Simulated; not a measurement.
## BN (F-43m): ε∞ across the axis, mean against strain, fitted and tested on a withheld row

System: BN (F-43m), 1 B and 1 N in the cell. From the study “BN (F-43m) under uniaxial strain along [001]”.

Method: DFT LDA, scalar-relativistic, plane waves, PAW; PAW set soft_1. Settings shared by all rows: cutoff 420 eV. The PAW files were made for PBE; the program adapts parts of them to the functional of the run, but their partial waves stay those of PBE, an approximation that was not tested in this session. Only the zone centre was solved, so an instability at another wavevector cannot show here.

Stress is positive in compression; energies are extrapolated to zero smearing, and E0 is that at rest; the edges not held and the atoms are relaxed in each cell.

Computed values, one withheld:

| strain (%) | ε∞ across the axis, mean |
| --- | --- |
| -4 | 4.6301 |
| -3 | 4.6115 |
| -2 | 4.5947 |
| -1 | 4.5796 |
| 0 | 4.5661 |
| 1 | 4.5541 |
| 2 | 4.5436 |
| 3 | ? |
| 4 | 4.5270 |

**Question.** What ε∞ across the axis, mean should the row at strain = 3 % hold? Fit a suitable law to the other rows.

**Law.** No simple law fixes how ε∞ follows the strain; it is smooth while the state stays the same, so a cubic is fitted. In symbols, ε∞ = c0 + c1 x + c2 x² + c3 x³, x in %.

**Fit.** Least squares on 8 rows gives c0 = 4.56606, c1 = -0.012732, c2 = 7.7960e-4 and c3 = -9.6358e-6.

| strain (%) | computed | fit | computed − fit |
| --- | --- | --- | --- |
| -4 | 4.6301 | 4.63008 | 0.00002 |
| -3 | 4.6115 | 4.61153 | -0.00003 |
| -2 | 4.5947 | 4.59472 | -0.00002 |
| -1 | 4.5796 | 4.57958 | 0.00002 |
| 0 | 4.5661 | 4.56606 | 0.00004 |
| 1 | 4.5541 | 4.55410 | 0.00000 |
| 2 | 4.5436 | 4.54364 | -0.00004 |
| 4 | 4.5270 | 4.52699 | 0.00001 |

At zero strain ε∞ changes by -0.279 % for each percent of strain.

**Prediction.** At strain = 3 % the law predicts 4.53462. The computed value is 4.5346, within one unit of its last digit of the prediction. The row lies between fitted rows, so this is an interpolation. The miss is of the size of the rounding of the printed values.

Wall times in the study that this comes from, which may hold more runs than are used here (LDA, BN, 2 atoms, cutoff 420 eV), all on 4 threads of Arm Neoverse V1, shared host:

| run | k-mesh | runs | wall time |
| --- | --- | --- | --- |
| cell relaxation | 10×10×10 | 1 | 1.3 s |
| cell relaxation | 12×12×12 | 10 | 0.9 to 4.4 s each |
| DFPT phonons | 12×12×12 | 9 | 4 to 17 s each |

[Hosts, paths, dates, database ids (printed as entryN), source tags and the programs' standing remarks are cut or masked in the printed files.]
